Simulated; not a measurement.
# Optical spectrum of PtS2 (model structure), level by level, part 2 of 2

How far do the settings move the optical read-outs of PtS2 (model structure)? The cell was made here by substitution or stacking, whether or not such a phase is known.

DFT, PBE, plane-wave PAW, default files, scalar-relativistic, independent-particle optical response without local fields.

So far. Step 5 (Uniaxial strain, x -2.0 %): The static polarisability goes from 6.50 to 6.14 Å, the least direct gap goes from 1.92 to 1.95 eV, the onset goes from 1.92 to 1.95 eV and the strongest peak goes from 2.10 to 2.22 eV, at 3.1 times the base run's time. Step 6 (Spin-orbit coupling): The static polarisability goes from 6.50 to 6.32 Å, the least direct gap goes from 1.92 to 1.84 eV, the onset goes from 1.92 to 1.84 eV and the strongest peak goes from 2.10 to 2.48 eV, at 11 times the base run's time.

### 7. Scissors of 0.5 eV

A scissors shift moves all empty bands up rigidly, as a cheap stand-in for the quasiparticle correction.

This step: DFT, PBE, plane-wave PAW, default files, scalar-relativistic, independent-particle optical response without local fields.

File input.yaml:

```yaml
crystal:
  lattice:
    - [3.5751667523, -3.0e-09, 0.0]
    - [-1.7875833736, 3.0961852317, 0.0]
    - [0.0, 0.0, 17.46]
  atoms:
    - { symbol: Pt, position: [0.3333333333, 0.6666666667, 0.5] }
    - { symbol: S, position: [0.0, 0.0, 0.5703456435] }
    - { symbol: S, position: [0.6666666667, 0.3333333333, 0.4296543565] }
kpoints:
  mp_grid: { grid: [9, 9, 1] }
scf:
  occupations: { method: fixed }
hamiltonian:
  xc: pbe
  pseudopotentials: { kind: paw }
output:
  optics:
    e_range: [0, 20]
    de: 0.05
    sigma: 0.1
    scissors: 0.5
    nscf_kmesh: { grid: [15, 15, 1] }
    bands: { spectra_wanted_up_to: 20 }
```

The run is started by

```console
$ dft run input.yaml --threads 4 --pin off --max-ram 8192MiB --backend cpu --events-out ev --progress --plain --runs-dir out
```

Numbers of over 12 decimals in the logs are rounded to 6 here.

What it wrote:

```text
[...]
Crystal: 3 atoms, lattice volume = 193.271 Å³
Basis set: ecut = 420 eV, 3701 PW (Γ)
Bands: 19, of which v1, the nominal top of the filled ones, is band 15 counted from 1 (14 counted from 0)
[...]
k-points: 12 of 81
[...]
SCF 1 converged in 10 iterations: F = -14328.252679 eV  dr2 = 2.33e-12
[...]
SCF converged after 10 iterations
Free energy (F): -14328.252679 eV
[...]
Fermi energy:    -1.730812 eV
[...]
(head of the table of spectra)
# eps_inf(xx yy zz) = 5.039594 5.039594 2.994478
# eps_inf_bands = all
# eps_inf_summed_bands(xx yy zz) = 5.013533 5.013533 2.967407
# eps_inf_completed(xx yy zz) = 5.039594 5.039594 2.994478
# k_sum = mesh_cells
# eps2_relative_error = 0.0012
# eps_inf_relative_error = 0.0038
# f_sum_n_eff(xx yy zz) = 20.908940 20.908940 20.728928 of n_electrons = 30.000000
# f_sum_n_eff_momentum_only(xx yy zz) = 20.706990 20.706990 20.576463
# n_bands = 73
# n_bands_set_by = photon_energy
# valid_up_to_ev = 26.215918
# evaluated_top_ev = 128.450000
# all_electron_strengths = true
# band_completion = completed
# lanczos_steps = 7
# wanted_up_to_ev = 20.000000
# change_inside_cells = 0.0012 (estimated)
```

Wall time 15 s (4 threads of Intel Xeon Platinum 8559C (Emerald Rapids), shared host); peak memory 1.1 GiB.

Read-outs, printed or worked out from the files:

* static polarisability along x: 5.613 Å
* onset (0.5 % absorbance, or the direct gap if higher): 2.419 eV
* strongest absorbance peak: 2.601 eV
* peak absorbance: 22.40 %
* least direct gap on the mesh: 2.419 eV
* bands summed: 73
* spectra valid up to: 26.22 eV
* program's estimate of the k-sum error in Im epsilon: 0.12 %
* electrons in the f-sum: 20.91

The absorbance of the free sheet has structure finer than the step of the table below, so its rows give means over 1 eV, whole bins alone (the curve runs from 0 to 20 eV). Peaks (eV: height): base run 2.1: 19.1, 3.0: 15.4, 5.6: 8.82, 7.1: 18.0, 12.2: 14.4, 14.1: 9.92; scissors of 0.5 eV 2.6: 22.4, 3.5: 17.4, 6.1: 9.53, 7.6: 19.0, 12.7: 14.9.

The runs together. Absorbance of the free sheet against photon energy; means over each step:

| photon energy (eV) | base run (%) | scissors of 0.5 eV (%) |
| --- | --- | --- |
| 1 | 0 | 0 |
| 2 | 9.71 | 1.36 |
| 3 | 13.0 | 17.8 |
| 4 | 9.71 | 12.8 |
| 5 | 4.94 | 8.12 |
| 6 | 7.77 | 5.89 |
| 7 | 15.3 | 13.1 |
| 8 | 9.53 | 13.9 |
| 9 | 5.55 | 7.37 |
| 10 | 6.47 | 5.67 |
| 11 | 9.31 | 7.97 |
| 12 | 13.2 | 12.0 |
| 13 | 10.3 | 12.7 |
| 14 | 8.37 | 9.27 |
| 15 | 6.38 | 7.90 |
| 16 | 4.94 | 5.87 |
| 17 | 3.80 | 4.23 |
| 18 | 3.32 | 3.64 |
| 19 | 2.55 | 3.07 |

The static polarisability goes from 6.50 to 5.61 Å, the least direct gap goes from 1.92 to 2.42 eV, the onset goes from 1.92 to 2.42 eV and the strongest peak goes from 2.10 to 2.60 eV, at 1.5 times the base run's time.

### 8. Line width, 0.03 eV

The broadening is typed; it stands in for lifetimes and for the finite mesh, and it sets peak heights.

input.yaml: that of step 7 with these lines changed.

```diff
@@ -20,4 +20,3 @@
     de: 0.05
-    sigma: 0.1
-    scissors: 0.5
+    sigma: 0.03
     nscf_kmesh: { grid: [15, 15, 1] }
```

What it wrote:

```text
[...]
Crystal: 3 atoms, lattice volume = 193.271 Å³
Basis set: ecut = 420 eV, 3701 PW (Γ)
Bands: 19, of which v1, the nominal top of the filled ones, is band 15 counted from 1 (14 counted from 0)
[...]
k-points: 12 of 81
[...]
SCF 1 converged in 10 iterations: F = -14328.252679 eV  dr2 = 2.33e-12
[...]
SCF converged after 10 iterations
Free energy (F): -14328.252679 eV
[...]
Fermi energy:    -1.730812 eV
[...]
(head of the table of spectra)
# eps_inf(xx yy zz) = 5.676792 5.676792 3.209431
# eps_inf_bands = all
# eps_inf_summed_bands(xx yy zz) = 5.651010 5.651010 3.182723
# eps_inf_completed(xx yy zz) = 5.676792 5.676792 3.209431
# k_sum = mesh_cells
# eps2_relative_error = 0.0008
# eps_inf_relative_error = 0.0038
# f_sum_n_eff(xx yy zz) = 20.986761 20.986761 20.821952 of n_electrons = 30.000000
# f_sum_n_eff_momentum_only(xx yy zz) = 20.758933 20.758933 20.631577
# n_bands = 74
# n_bands_set_by = photon_energy
# valid_up_to_ev = 26.080633
# evaluated_top_ev = 127.850000
# all_electron_strengths = true
# band_completion = completed
# lanczos_steps = 7
# wanted_up_to_ev = 20.000000
# change_inside_cells = 0.0013 (estimated)
```

Run time: 19 s. Hardware: 4 threads; peak memory 1.1 GiB.

This step gave:

```
static polarisability along x                         : 6.498 Å
onset (0.5 % absorbance, or the direct gap if higher) : 1.919 eV
strongest absorbance peak                             : 2.056 eV
peak absorbance                                       : 24.28 %
least direct gap on the mesh                          : 1.919 eV
bands summed                                          : 74
spectra valid up to                                   : 26.08 eV
program's estimate of the k-sum error in Im epsilon   : 0.08 %
electrons in the f-sum                                : 20.99
```

The absorbance of the free sheet has structure finer than the step of the table below, so its rows give means over 0.5 eV, whole bins alone (the curve runs from 0 to 20 eV). Peaks (eV: height): base run 2.10: 19.1, 3.05: 15.4, 5.60: 8.82, 7.10: 18.0, 12.20: 14.4, 14.10: 9.92; line width, 0.03 eV 2.05: 24.2, 3.05: 16.5, 3.75: 12.8, 6.85: 18.4, 7.10: 19.2, 11.55: 14.5, 12.15: 15.2.

The runs together. The absorbance of the free sheet by photon energy; means over each step:

| photon energy (eV) | base run (%) | line width, 0.03 eV (%) |
| --- | --- | --- |
| 1.0 | 0 | 0 |
| 1.5 | 0.00536 | 0 |
| 2.0 | 11.1 | 10.8 |
| 2.5 | 14.9 | 14.9 |
| 3.0 | 14.0 | 14.0 |
| 3.5 | 10.4 | 10.3 |
| 4.0 | 9.94 | 9.96 |
| 4.5 | 7.90 | 7.91 |
| 5.0 | 3.95 | 3.88 |
| 5.5 | 6.45 | 6.52 |
| 6.0 | 6.16 | 6.04 |
| 6.5 | 12.6 | 12.5 |
| 7.0 | 17.0 | 17.2 |
| 7.5 | 12.1 | 12.0 |
| 8.0 | 9.87 | 9.84 |
| 8.5 | 6.84 | 6.85 |
| 9.0 | 5.28 | 5.27 |
| 9.5 | 5.08 | 5.04 |
| 10.0 | 6.71 | 6.70 |
| 10.5 | 7.44 | 7.44 |
| 11.0 | 9.42 | 9.43 |
| 11.5 | 11.7 | 11.7 |
| 12.0 | 13.2 | 13.3 |
| 12.5 | 12.9 | 12.8 |
| 13.0 | 9.68 | 9.75 |
| 13.5 | 9.22 | 9.17 |
| 14.0 | 8.65 | 8.67 |
| 14.5 | 6.99 | 6.91 |
| 15.0 | 6.68 | 6.70 |
| 15.5 | 5.71 | 5.73 |
| 16.0 | 4.75 | 4.72 |
| 16.5 | 4.20 | 4.22 |
| 17.0 | 3.61 | 3.58 |
| 17.5 | 3.81 | 3.85 |
| 18.0 | 3.20 | 3.17 |
| 18.5 | 3.05 | 3.06 |
| 19.0 | 2.50 | 2.50 |
| 19.5 | 2.34 | 2.33 |

The static polarisability stays at 6.50 Å, the least direct gap stays at 1.92 eV, the onset stays at 1.92 eV and the strongest peak goes from 2.10 to 2.06 eV, at 1.8 times the base run's time.

### 9. Cost and result

Times are for 4 threads of Intel Xeon Platinum 8559C (Emerald Rapids), shared host. Results by setting:

| no. | run | static polarisability along x (Å) | onset (0.5 % absorbance, or the direct gap if higher) (eV) | strongest absorbance peak (eV) | time | memory (GiB) |
| --- | --- | --- | --- | --- | --- | --- |
| 1 | spectrum | 6.502 | 1.919 | 2.102 | 11 s | 1.1 |
| 2 | functional r2SCAN | 5.753 | 2.149 | 2.322 | 26 s | 1.5 |
| 3 | uniaxial strain, x -2.0 % | 6.140 | 1.945 | 2.218 | 33 s | 1.5 |
| 4 | spin-orbit coupling | 6.320 | 1.844 | 2.476 | 1.9 min | 2.2 |
| 5 | scissors of 0.5 eV | 5.613 | 2.419 | 2.601 | 15 s | 1.1 |
| 6 | line width, 0.03 eV | 6.498 | 1.919 | 2.056 | 19 s | 1.1 |

### 10. Outcome

- static polarisability along x: 6.50 Å
- onset (0.5 % absorbance, or the direct gap if higher): 1.92 eV
- strongest absorbance peak: 2.10 eV
- peak absorbance: 19.1 %

**Reading.** The static polarisability moves most in “scissors of 0.5 eV” (-14 %), “functional r2SCAN” (-12 %) and “uniaxial strain, x -2.0 %” (-6 %). It changes by under 1 % in “line width, 0.03 eV”. Lines 0.1 eV wide carry a tail of absorption under the direct gap, past the threshold already at 1.80 eV. Across the runs of step 9 the static polarisability along x runs from 5.61 Å (scissors of 0.5 eV) to 6.50 Å (spectrum), while the wall time spans a factor of 11. Excitons and phonon-assisted transitions are missing, and so are local fields; PBE gaps are as a rule too small, which pulls the onset down and the polarisability up. In the base run ε includes the program's bounded estimate of what the bands above those summed add. Spin-orbit coupling is left out of the base run although heavy atoms are present. In the base run the cell is 17.5 Å high, and the in-plane polarisability is (ε − 1) times that height over 4π; a run in another cell uses its own height.

[Logs are printed without paths, hosts, clocks, repeated set-up lines and the standing remarks that a program may print on its own settings, such as how far it seeks lower states.]

[Hosts, paths, dates, database ids (printed as entryN), source tags and the programs' standing remarks are cut or masked in the printed files.]
